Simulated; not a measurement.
# The gap of CaS (Oldhamite): a ladder of methods and an error budget, part 3 of 3

Wanted: the gap of CaS (Oldhamite) by functionals, hybrids and G0W0, carried to the basis limit, with what remains uncertain.

Density functionals, hybrids, G0W0, plane waves, PAW. Known limits of the many-body steps: not at the basis limit; coarse k mesh.

So far. Step 11 (G0W0@PBE, 4×4×4 mesh, 137 empty bands, screening to 120 …): Against the run with 6×6×6 mesh, 137 empty bands, screening to 120 eV, PAW set soft_1 files, the gap moves by −0.03 eV. Step 12 (G0W0@HSE06, 6×6×6 mesh, 137 empty bands, screening to …): Against the run with 6×6×6 mesh, 137 empty bands, screening to 120 eV, PAW set soft_1 files on PBE, the gap moves by +0.42 eV, while the start moved by +1.05 eV.

The database entry behind the starting cell differs from later determinations by our own check (0.1 to 0.3 % short, probably kX units), so it need not match the best structure at ambient conditions.

In doubt: masses and optical values from hybrid runs of this build are listed as unsure (step 12), which bears on the screening that GW takes from such a start.

### Step 13. G0W0@PBE, 6×6×6 mesh, 137 empty bands, screening to 120 eV, plasmon pole, PAW set soft_1 files

A plasmon pole stands in for the full frequency dependence of the screening; this run shows what that costs in accuracy.

This step: G0W0 on PBE, plane waves, PAW; PAW set soft_1.

input.yaml

```yaml
crystal:
  lattice:
    - [0.0, 2.843, 2.843]
    - [2.843, 0.0, 2.843]
    - [2.843, 2.843, 0.0]
  atoms:
    - { symbol: Ca, position: [0.0, 0.0, 0.0] }
    - { symbol: S, position: [0.5, 0.5, 0.5] }
kpoints:
  mp_grid: { grid: [6, 6, 6] }
hamiltonian:
  xc: pbe
  pseudopotentials: { kind: paw, paw: { folder: soft_1 } }
scf:
  occupations: { method: fixed }
gw:
  n_empty_bands: 137
  ecut_chi: 120
  qp_bands: [v2, c2]
  qp_kpoints: band_edges
  screening: { model: godby_needs }
```

Run with:

```bash
$ dft run input.yaml --threads 24 --pin off --max-ram 82944MiB --backend cuda --events-out ev --progress --plain --runs-dir out --devices 1 --max-vram 78GiB
```

Numbers of over 12 decimals in the logs are rounded to 6 here.

What it wrote:

```text
GPUs: using 1 of 1 available (devices: 1).
[...]
GPU FFT provider: cuFFT
GPU libraries: cuBLAS 13.8.1, cuFFT 12.4.0, cuSOLVER 12.3.2
[...]
Crystal: 2 atoms, lattice volume = 45.958 Å³
Basis set: ecut = 420 eV, 893 PW (Γ)
Bands: 12, of which v1, the nominal top of the filled ones, is band 8 counted from 1 (7 counted from 0)
Symmetry: 48 space group operations
[...]
k-points: 16 of 216
[...]
1    10     10.5855    -6.8477    -4.8974   -13.1628  0.8063    12.0191    12.0031  root
[...]
15     7      4.6238   -17.0991     2.3650   -13.6784  0.7815     3.5593     3.5681  root
    15     8      4.6470   -17.2908     2.3685   -13.8980  0.7790     3.6143     3.6227  root
    15     9      9.7036    -6.6787    -4.3171   -11.9905  0.8104    10.7054    10.6983  root
    15    10     11.9419    -7.9904    -4.9664   -14.4947  0.8054    13.4974    13.4797  root
[key lines of the parts left out:]
SCF converged after 7 iterations
Free energy (F): -2723.262121 eV
Fermi energy:    6.033850 eV
```

Run time: 4.7 s. Hardware: 1 × NVIDIA GB200 (shared by 2 runs) with 24 threads of Arm Neoverse V2, shared host; peak memory 1.3 GiB; 22 s of CPU time.

This step gave:

```
bands summed                                 : 145
plasmon-pole fit frequency                   : 21.91 eV
RPA ε∞ on this mesh (eigenvalues)            : 4.705, 4.705, 4.705
plane waves in the screening matrix          : 137
G0W0 gap on the mesh                         : 4.056 eV
k of the valence top                         : 0, 0, 0
k of the conduction bottom                   : 0, -0.5, -0.5
starting gap on the mesh                     : 2.350 eV
least direct G0W0 gap on the computed points : 4.980 eV
```

Against the run with 6×6×6 mesh, 137 empty bands, screening to 120 eV, PAW set soft_1 files, the gap moves by −0.02 eV.

### Step 14. G0W0@PBE, 6×6×6 mesh, 137 empty bands, screening to 120 eV, hard PAW files

Other atomic data (hard PAW) test the pseudisation: the cutoff goes from 420 to 520 eV, with the same valence electrons.

This step: G0W0 on PBE, plane waves, PAW.

input.yaml, the sections that differ from step 13:

```yaml
hamiltonian:
  xc: pbe
  pseudopotentials: { kind: paw, source: dft }
gw:
  n_empty_bands: 137
  ecut_chi: 120
  qp_bands: [v2, c2]
  qp_kpoints: band_edges
  screening: { model: contour_deformation }
# crystal, kpoints, scf: as in step 13
```

What it wrote:

```text
GPUs: using 1 of 1 available (devices: 1).
[...]
GPU FFT provider: cuFFT
GPU libraries: cuBLAS 13.8.1, cuFFT 12.4.0, cuSOLVER 12.3.2
[...]
Crystal: 2 atoms, lattice volume = 45.958 Å³
Basis set: ecut = 520 eV, 1243 PW (Γ)
Bands: 12, of which v1, the nominal top of the filled ones, is band 8 counted from 1 (7 counted from 0)
Symmetry: 48 space group operations
[...]
k-points: 16 of 216
[...]
1    10     10.6031    -6.8472    -5.0373   -13.1629  0.7817    11.9105    11.8816  root
[...]
15     7      4.6399   -17.0942     2.3954   -13.6736  0.7563     3.5955     3.6147  root
    15     8      4.6632   -17.2898     2.3966   -13.8969  0.7534     3.6485     3.6669  root
    15     9      9.7208    -6.6812    -4.3959   -11.9936  0.7913    10.6493    10.6373  root
    15    10     11.9596    -7.9860    -5.1253   -14.4890  0.7794    13.3712    13.3373  root
[key lines of the parts left out:]
SCF converged after 7 iterations
Free energy (F): -2723.223101 eV
Fermi energy:    6.049285 eV
```

Run time: 4.2 s. Hardware: 1 × NVIDIA GB200 (shared by 2 runs) with 24 threads; peak memory 1.2 GiB.

Numbers from this step:

| Quantity | Value |
| --- | --- |
| bands summed | 145 |
| RPA ε∞ on this mesh (eigenvalues) | 4.703, 4.703, 4.703 |
| plane waves in the screening matrix | 137 |
| G0W0 gap on the mesh | 4.019 eV |
| k of the valence top | 0, 0, 0 |
| k of the conduction bottom | 0, -0.5, -0.5 |
| starting gap on the mesh | 2.352 eV |
| least direct G0W0 gap on the computed points | 4.924 eV |

Against the run with 6×6×6 mesh, 137 empty bands, screening to 120 eV, PAW set soft_1 files, the gap moves by −0.06 eV.

### Step 15. G0W0@LDA, 6×6×6 mesh, 137 empty bands, screening to 120 eV, PAW set soft_1 files

This step: G0W0 on LDA, plane waves, PAW; PAW set soft_1.

Changes to input.yaml since step 14:

```diff
@@ -11,4 +11,4 @@
 hamiltonian:
-  xc: pbe
-  pseudopotentials: { kind: paw, source: dft }
+  xc: lda
+  pseudopotentials: { kind: paw, paw: { folder: soft_1 }, xc_functional: pbe }
 scf:
```

What it wrote:

```text
GPUs: using 1 of 1 available (devices: 1).
[...]
GPU FFT provider: cuFFT
GPU libraries: cuBLAS 13.8.1, cuFFT 12.4.0, cuSOLVER 12.3.2
[...]
Crystal: 2 atoms, lattice volume = 45.958 Å³
Basis set: ecut = 420 eV, 893 PW (Γ)
Bands: 12, of which v1, the nominal top of the filled ones, is band 8 counted from 1 (7 counted from 0)
Symmetry: 48 space group operations
[...]
k-points: 16 of 216
[...]
1    10     10.1627    -6.8269    -5.0928   -13.4895  0.7783    11.7806    11.7326  root
[...]
14     7      4.1086   -17.0138     2.4551   -13.7192  0.7477     3.2548     3.2692  root
    14     8      4.5231   -17.3561     2.3031   -14.2695  0.7504     3.7284     3.7396  root
    14     9     10.5225    -7.0697    -4.9941   -13.4545  0.7736    11.9526    11.9133  root
    14    10     10.6423    -7.0112    -5.1279   -13.5841  0.7709    12.1318    12.0873  root
[key lines of the parts left out:]
SCF converged after 7 iterations
Free energy (F): -2646.665095 eV
Fermi energy:    5.803830 eV
```

The job ended after 3.5 s (1 × NVIDIA GB200 (shared by 2 runs) with 24 threads; peak memory 1.1 GiB; 12 s of CPU time).

Numbers from this step:

- bands summed: 145
- RPA ε∞ on this mesh (eigenvalues): 5.018, 5.018, 5.018
- plane waves in the screening matrix: 137
- G0W0 gap on the mesh: 3.989 eV
- k of the valence top: 0, 0, 0
- k of the conduction bottom: 0, -0.5, -0.5
- starting gap on the mesh: 2.138 eV
- least direct G0W0 gap on the computed points: 4.888 eV

Against the run with 6×6×6 mesh, 137 empty bands, screening to 120 eV, PAW set soft_1 files on HSE06, the gap moves by −0.51 eV, while the start moved by −1.26 eV.

### Step 16. The ladder

Times are wall times on 1 × NVIDIA GB200 (shared by 2 runs) with 24 threads of Arm Neoverse V2, shared host, good to a factor of about two. G0W0 rows are gaps on the mesh, lowered by the amount that the mesh misses the start's edges, a rough step that assumes the same correction there.

| level | gap (eV) | least direct gap (eV) | time |
| --- | --- | --- | --- |
| PBE | 2.35 | 3.16 | 1.8 s |
| LDA | 2.14 | 2.96 | 1.4 s |
| HSE06 | 3.40 | 4.31 | 3.1 s |
| PBE0 | 4.11 | 5.03 | 2.9 s |
| DDH-PBE0 | 3.74 | 4.65 | 4.6 s |
| G0W0@PBE (48 empty bands) | 3.88 | - | 3.6 s |
| G0W0@PBE (137 empty bands) | 4.08 | - | 4.2 s |
| G0W0@PBE (295 empty bands) | 4.19 | - | 5.8 s |
| G0W0@PBE (137 empty bands, 4×4×4) | 4.05 | - | 2 s |
| G0W0@HSE06 (137 empty bands) | 4.50 | - | 8.3 s |
| G0W0@PBE (137 empty bands, plasmon pole) | 4.06 | - | 4.7 s |
| G0W0@PBE (137 empty bands, hard PAW) | 4.02 | - | 4.2 s |
| G0W0@LDA (137 empty bands) | 3.99 | - | 3.5 s |

### Step 17. Adding up the best estimate

```csv
term,eV,running total (eV)
"G0W0 on the mesh, top rung",4.186,4.186
"to the limit, by a line in one over the bands through the two top rungs",+0.100,4.286
```

Changes that are not added in, each against a run with equal bands and cutoff:

```csv
change,eV
the coarser 4×4×4 mesh (change of the correction alone),−0.02
start HSE06,+0.42
plasmon pole in place of full frequency,−0.02
hard PAW files,−0.06
start LDA,−0.09
```

### Step 18. Summary of results

```
PBE gap                     : 2.35 eV, indirect
HSE06                       : 3.40 eV
PBE0                        : 4.11 eV
DDH-PBE0                    : 3.74 eV
G0W0, top rung on the mesh  : 4.19 eV
best estimate, G0W0@PBE     : 4.29 eV
GW settings of the top rung : 6×6×6 mesh, 295 empty bands, screening to 200 eV, PAW set soft_1 files
known limits                : one-shot GW, static lattice
```

In words: The best estimate for G0W0@PBE is 4.29 eV, indirect by PBE, against 2.35 eV at the start. The pair of rungs below gives a limit −0.09 eV away. Of the changes left open the largest, +0.42 eV, comes from starting at HSE06. Among the functionals PBE0 comes nearest: −0.18 eV from the estimate. The RPA ε∞ on the GW mesh averages 4.7 against 5.0 from perturbation theory, which takes a denser mesh of its own and holds the xc response as well. All runs took 54 s, 68 % of it in G0W0.

[Paths, hosts, dates, memory and timing lines, banners, echoed tables and standing remarks are left out of the program output.]

[Logs are printed without paths, hosts, clocks, repeated set-up lines and the standing remarks that a program may print on its own settings, such as how far it seeks lower states.]

[Runs of the session that timed out or met a known fault of the program may be left out.]

[Cells called generated may have been cut or substituted from an entry of the Crystallography Open Database or the Materials Project.]

[Hosts, paths, dates, database ids (printed as entryN), source tags and the programs' standing remarks are cut or masked in the printed files.]
